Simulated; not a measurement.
# Monolayer H-WTe2: surface electronic structure, part 2 of 3

Wanted: the bands by layer, the work function or ionisation potential, and valence spectra of monolayer H-WTe2.

DFT, PBEsol, plane-wave PAW, default files, scalar-relativistic (the session's first sound run).

So far, gap on the k-mesh (eV): step 3 (relaxing the atoms) 0.990.

### 4. Bands by layer (continued)

A(k,E), top over k along the path and E. Zero: valence-band maximum.

Values in eV⁻¹, 12 rows by 16 columns, each cell a mean:
```
0.04 0.03 0.12 0.22 0.28 0.52 1.03 0.77 0.36 0.26 0.20 0.40 0.42 0.64 0.23 0.04
0.30 0.28 0.22 0.24 0.50 0.63 0.24 0.45 0.63 0.43 0.22 0.05 0.15 0.11 0.32 0.30
0.05 0.11 0.23 0.33 0.24 0.03 0.02 0.02 0.12 0.25 0.29 0.19 0.09 0.06 0.05 0.04
0.03 0.02 0.02 0.03 0.02 0.02 0.02 0.02 0.02 0.02 0.02 0.02 0.01 0.01 0.01 0.03
0.09 0.11 0.13 0.13 0.19 0.20 0.19 0.19 0.18 0.07 0.04 0.18 0.27 0.18 0.12 0.10
0.07 0.22 0.33 0.41 0.41 0.36 0.30 0.33 0.47 0.58 0.57 0.39 0.32 0.29 0.13 0.07
0.23 0.12 0.21 0.25 0.32 0.42 0.43 0.43 0.30 0.16 0.22 0.30 0.32 0.35 0.29 0.23
0.61 0.65 0.36 0.36 0.24 0.04 0.01 0.02 0.15 0.31 0.09 0.06 0.11 0.25 0.57 0.61
0.31 0.31 0.50 0.31 0.03 0.01 0.01 0.01 0.01 0.15 0.49 0.40 0.21 0.17 0.18 0.31
0.51 0.40 0.23 0.15 0.23 0.14 0.04 0.08 0.22 0.21 0.22 0.24 0.32 0.31 0.36 0.51
0.03 0.03 0.01 0.01 0.02 0.10 0.20 0.17 0.03 0.01 0.01 0.19 0.26 0.27 0.19 0.03
0.01 0.01 0.00 0.00 0.00 0.00 0.01 0.01 0.00 0.00 0.00 0.01 0.02 0.01 0.01 0.01
```
Columns: k along the path (Å⁻¹) from 0 to 2.78; rows upwards: E (eV) from -7.20 to 3.86.

A(k,E), middle over k along the path and E. Zero: valence-band maximum.

Ten even steps from '0' (0.01 eV⁻¹) to '9' (2.68 eV⁻¹), each cell a mean:
```
000012222100100012211222433100
100000000135554200002232231001
342110001331013332220001002543
235545665300000233332245554222
003653321000000002346665555200
442011100000000000000000000354
100000000000000000000000000001
420000000000000000000000000134
024433212333333321000011233310
000001332236664223554443100000
001110123431112465323211211000
210001113369997312221111121112
000011122431013420012222211000
112322223100000132000000012221
123211121000000002110122222211
110133200000000000233100000011
111102210000000000210100000011
211110012100000122011000000012
000000000122222200000100001100
000000000000000000000011110000
000000000000000000000000000000
000000000000000000000000000000
```
Columns: k along the path (Å⁻¹) from 0 to 2.78; rows upwards: E (eV) from -7.20 to 3.86.

Peaks of A(k,E) at the labelled points: for each region the eleven nearest the zero at most, each over 6 % of that point's highest, and the highest may be left out; weight and spread sum the levels within three half widths or 0.3 eV, so near peaks share levels. Peaks of the spectral function, the first 40 of 73 rows:

```
point  weight on  E (eV)  A (1/eV)  weight near the peak  rms spread of levels (eV)
    K      total   -4.74     4.422                     2                      0.127
    K      total   -4.08     4.113                     1                          0
    K      total   -3.16     6.753                     2                      0.035
    K      total   -1.78     4.024                     1                          0
    K      total       0     4.024                     1                          0
    K      total       1     4.034                     1                          0
    K      total     2.2      4.03                     1                          0
    K      total    2.88     4.031                     1                          0
    K        top      -5     1.207                 0.524                      0.127
    K        top   -4.74     1.094                 0.524                      0.127
    K        top   -4.08     1.104                 0.268                          0
    K        top   -3.14     2.148                 0.628                      0.034
    K        top   -1.78     1.039                 0.258                          0
    K        top       0     0.384                 0.095                          0
    K        top     2.2     0.959                 0.241                          0
    K        top    2.88     0.392                 0.094                          0
    K     middle      -5     0.858                 0.481                      0.124
    K     middle   -4.74     1.259                 0.481                      0.124
    K     middle   -4.08     1.121                 0.272                          0
    K     middle    -3.2     1.975                 0.524                      0.024
    K     middle   -1.78     1.459                 0.362                          0
    K     middle       0     3.063                 0.763                          0
    K     middle       1     3.425                 0.853                          0
    K     middle     2.2     1.905                 0.468                          0
    K     middle    2.88     2.897                 0.724                          0
    Γ      total   -5.56     3.983                     1                          0
    Γ      total    -1.9     9.702                     3                      0.045
    Γ      total   -0.96       8.1                     2                          0
    Γ      total    -0.4     4.173                     1                          0
    Γ      total    3.08     8.415                     2                          0
    Γ      total     3.4     8.539                     2                          0
    Γ        top   -5.56     0.936                 0.235                          0
    Γ        top   -1.84     1.543                 0.475                      0.045
    Γ        top   -0.96     0.962                 0.235                          0
    Γ        top    -0.4     0.686                 0.166                          0
    Γ        top    3.08     2.482                 0.588                          0
    Γ        top     3.4      2.68                 0.631                          0
    Γ     middle   -5.56     1.931                 0.485                          0
    Γ     middle   -1.92     6.124                 1.638                       0.03
    Γ     middle   -0.96     4.561                  1.13                          0
```

The DOS has structure finer than the step of the table below, so its rows give means over 1 eV, whole bins alone (the curve runs from -14.8 to 5.47 eV). Peaks (eV: height): total -1.5: 6.41, -0.5: 3.98, 2.0: 4.93, 2.4: 4.44; Te 5p -4.6: 2.13, -3.6: 2.15, -1.5: 3.77, -0.9: 1.98; W 5d -1.5: 2.29, -0.5: 2.46, 2.0: 3.46, 2.4: 2.23; Te 5s -11.4: 1.75, -11.0: 2.67; W 6s -5.2: 0.311, 3.4: 0.384, 4.3: 0.728, 5.4: 0.434.

* holds the states left over by the projection beside any projected weight of its own. Table of DOS by E, zero at the valence-band maximum; means over each step; values in states/eV/cell:

```
E (eV)  total    Te 5p     W 5d    Te 5s    W 6s    W 6p*    Te 4d
   -14      0        0        0        0       0        0        0
   -13  0.281   0.0115  0.00147    0.179  0.0887   4.0e-4   9.6e-6
   -12  0.878   0.0542   0.0206    0.671   0.127  0.00553   8.7e-5
   -11   2.47    0.104    0.228     2.06  0.0660   0.0163   2.9e-4
   -10  0.368  0.00306   0.0590    0.306  2.8e-5   5.5e-4   2.2e-5
    -9      0        0        0        0       0        0        0
    -8      0        0        0        0       0        0        0
    -7      0        0        0        0       0        0        0
    -6  0.404    0.271   0.0531   0.0161  0.0580  0.00551   1.9e-4
    -5   2.04     1.32    0.456   0.0897   0.154   0.0285  0.00113
    -4   2.29     1.45    0.556    0.144  0.0918   0.0405  0.00108
    -3   2.39     1.44    0.813   0.0610  0.0258   0.0405  0.00139
    -2   2.97     1.65     1.18   0.0600  0.0174   0.0569  0.00155
    -1   3.06     1.60     1.32   0.0463  0.0184   0.0805  0.00137
     0  0.847    0.233    0.567  0.00637  0.0157   0.0248   3.1e-4
     1  0.518    0.106    0.361  0.00346  0.0301   0.0182   2.0e-4
     2   3.92     1.13     2.45   0.0754  0.0913    0.176  0.00171
     3   1.94    0.860    0.717   0.0563   0.116    0.189  0.00109
     4   2.59     1.01    0.783   0.0806   0.278    0.439  0.00116
```

This run's widths, added to any smearing of the DOS itself: Gaussian 0.15 eV, Lorentzian 0.05 eV plus 0.03 an eV of depth. Table of intensity by binding energy, zero at the valence-band maximum; values in % of the maximum within 13 eV:

```
binding energy (eV)  21.2 eV  100 eV  1253.6 eV  1486.7 eV  5414.7 eV
               -1.0    0.638   0.661      0.639      0.639      0.639
               -0.5     1.19    1.20       1.14       1.14       1.11
                0.0     11.3    10.8       9.80       9.80       8.77
                0.5     92.3    88.7       81.8       81.8       74.7
                1.0     55.6    54.6       54.3       54.3       53.4
                1.5     91.4    91.3       91.4       91.4       91.4
                2.0     42.7    41.9       40.7       40.6       39.1
                2.5     59.2    58.3       57.4       57.3       55.9
                3.0     45.0    45.4       46.7       46.7       47.8
                3.5     45.0    47.6       48.2       48.2       50.5
                4.0     31.3    34.9       36.3       36.4       40.1
                4.5     37.0    38.2       39.8       39.8       41.7
                5.0     23.9    26.1       27.3       27.3       29.8
                5.5     15.1    17.1       18.3       18.3       20.7
                6.0     4.54    5.21       5.64       5.65       6.49
                6.5     1.10    1.39       1.42       1.43       1.66
                7.0    0.631   0.934      0.917      0.920       1.12
                7.5    0.456   0.823      0.779      0.783       1.00
                8.0    0.379   0.862      0.789      0.794       1.07
                8.5    0.361    1.05      0.935      0.941       1.33
                9.0    0.413    1.50       1.31       1.32       1.93
                9.5    0.640    2.71       2.32       2.34       3.49
               10.0     1.87    8.02       6.81       6.87       10.3
               10.5     9.30    39.3       33.3       33.6       50.2
               11.0     7.64    46.7       39.7       40.1       62.0
               11.5        -    30.8       26.3       26.6       42.2
               12.0        -    15.6       13.5       13.6       22.0
               12.5        -    9.71       8.44       8.54       14.0
               13.0        -    5.45       4.74       4.80       7.96
               13.5        -    1.74       1.51       1.53       2.46
               14.0        -   0.915      0.795      0.803       1.26
               14.5        -   0.606      0.527      0.532      0.826
```

Maxima picked by a test of local sharpness, so broad peaks and shoulders can be missing; peaks within 0.45 eV of a curve's cut are left out. Valence peaks, by row:

```
photon energy (eV)  binding energy (eV)  height (% of the maximum within 13 eV)  main shell  its share (%)
              21.2                10.65                                   10.37        W 5d          90.71
              21.2                5.204                                   23.28        W 5d          53.57
              21.2                4.654                                   41.59        W 5d           60.1
              21.2                3.604                                   49.55        W 5d           64.2
              21.2                2.504                                   59.96        W 5d          74.08
              21.2                1.554                                     100        W 5d          70.16
              21.2               0.5538                                   95.92        W 5d          87.18
               100                 10.8                                   48.98       Te 5s          80.72
               100                5.204                                   25.94        W 5d          44.84
               100                4.654                                   43.24        W 5d          53.93
               100                3.604                                    52.8        W 5d          56.21
               100                2.504                                   59.05        W 5d          70.16
               100                1.554                                     100        W 5d          65.45
               100               0.5538                                   92.34        W 5d          84.47
              1254                 10.8                                   41.55       Te 5s          79.34
              1254                5.204                                    27.5       Te 5p          53.13
              1254                4.654                                   44.99       Te 5p          50.07
              1254                3.604                                   53.68        W 5d          47.79
              1254                2.504                                   58.09        W 5d          61.65
              1254                1.554                                     100        W 5d          56.57
              1254               0.5538                                   85.36        W 5d          78.98
              1487                 10.8                                   41.93       Te 5s          79.51
              1487                5.204                                   27.54       Te 5p          53.04
              1487                4.654                                      45       Te 5p          50.04
              1487                3.604                                   53.71        W 5d          47.76
              1487                2.504                                   58.07        W 5d          61.66
              1487                1.554                                     100        W 5d          56.56
              1487               0.5538                                   85.36        W 5d          78.98
              5415                10.85                                    64.2       Te 5s          87.91
              5415                5.204                                   30.77       Te 5p           56.2
              5415                4.654                                   47.42       Te 5p          56.22
              5415                3.654                                   56.87       Te 5p          50.66
              5415                2.504                                   56.67        W 5d          52.78
              5415                1.554                                     100       Te 5p          47.85
              5415               0.5538                                   78.14        W 5d          72.07
```

From the valence-band maximum. The planar mean, electrostatic potential by z:

```
z (Å)  planar mean, electrostatic potential (eV)
  0.0                                       4.83
  0.5                                       4.83
  1.0                                       4.83
  1.5                                       4.83
  2.0                                       4.83
  2.5                                       4.83
  3.0                                       4.83
  3.5                                       4.83
  4.0                                       4.83
  4.5                                       4.82
  5.0                                       4.77
  5.5                                       4.60
  6.0                                       3.87
  6.5                                      0.825
  7.0                                      -2.97
  7.5                                      0.242
  8.0                                      -3.85
  8.5                                      -5.59
  9.0                                      -11.5
  9.5                                      -12.4
 10.0                                      -6.28
 10.5                                      -4.46
 11.0                                      0.197
 11.5                                      -2.44
 12.0                                     -0.212
 12.5                                       3.63
 13.0                                       4.53
 13.5                                       4.76
 14.0                                       4.81
 14.5                                       4.83
 15.0                                       4.83
 15.5                                       4.83
 16.0                                       4.83
 16.5                                       4.83
 17.0                                       4.83
 17.5                                       4.83
 18.0                                       4.83
```

Shapes are the site's partial DOS without matrix elements, which overweights lines from ligand s bands. Intensity, W L-beta5 against emission energy less the core level's binding energy, zero at the valence-band maximum; read off at these points:

```
emission energy less the core level's binding energy (eV)  intensity, W L-beta5 (% of the unpolarised maximum)
                                                   -14.50                                                 7.80
                                                   -14.00                                                 8.77
                                                   -13.50                                                 9.91
                                                   -13.00                                                 11.2
                                                   -12.50                                                 12.7
                                                   -12.00                                                 14.3
                                                   -11.50                                                 15.9
                                                   -11.00                                                 17.3
                                                   -10.50                                                 18.5
                                                   -10.00                                                 19.5
                                                    -9.50                                                 20.5
                                                    -9.00                                                 21.8
                                                    -8.50                                                 23.7
                                                    -8.00                                                 26.2
                                                    -7.50                                                 29.6
                                                    -7.00                                                 34.0
                                                    -6.50                                                 39.5
                                                    -6.00                                                 46.1
                                                    -5.50                                                 53.6
                                                    -5.00                                                 61.7
                                                    -4.50                                                 70.1
                                                    -4.00                                                 78.2
                                                    -3.50                                                 85.8
                                                    -3.00                                                 92.4
                                                    -2.50                                                 97.3
                                                    -2.00                                                 99.8
                                                    -1.83                                                100.0
                                                    -1.50                                                 99.3
                                                    -1.00                                                 95.3
                                                    -0.50                                                 88.0
                                                     0.00                                                 78.1
                                                     0.50                                                 67.1
                                                     1.00                                                 56.4
```

Sums over each group's atoms; left-over states aren't shared out by site. Site centres, by row:

```
  group  element  shell  occupied states  centre of occupied part (eV)  centre up to the window's top (eV)
layer 1       Te     5s            1.818                        -10.29                              -9.435
layer 1       Te     5p             4.07                        -3.063                              -1.336
layer 1       Te     4d         0.003716                        -3.235                             -0.9375
layer 2        W     6s           0.6627                        -7.564                              -1.563
layer 2        W     5d            5.252                        -2.683                             -0.3517
layer 3       Te     5s            1.818                        -10.29                              -9.435
layer 3       Te     5p             4.07                        -3.063                              -1.336
layer 3       Te     4d         0.003716                        -3.235                             -0.9375
```

Run time: 20 s on 2 threads of Arm Neoverse V2, shared host (SCF, states at listed k-points, fields at the nuclei and DOS, PBEsol, Te2W, 3 atoms, k-mesh 12×12×1, cutoff 420 eV).

[end of part 2 of 3]

[Logs are printed without paths, hosts, clocks, repeated set-up lines and the standing remarks that a program may print on its own settings, such as how far it seeks lower states.]

[Hosts, paths, dates, database ids (printed as entryN), source tags and the programs' standing remarks are cut or masked in the printed files.]

[Maps of the electrostatic potential energy from the program leave out the sawtooth potential of an applied field or a dipole correction, so their vacuum need not be flat; work functions include it.]
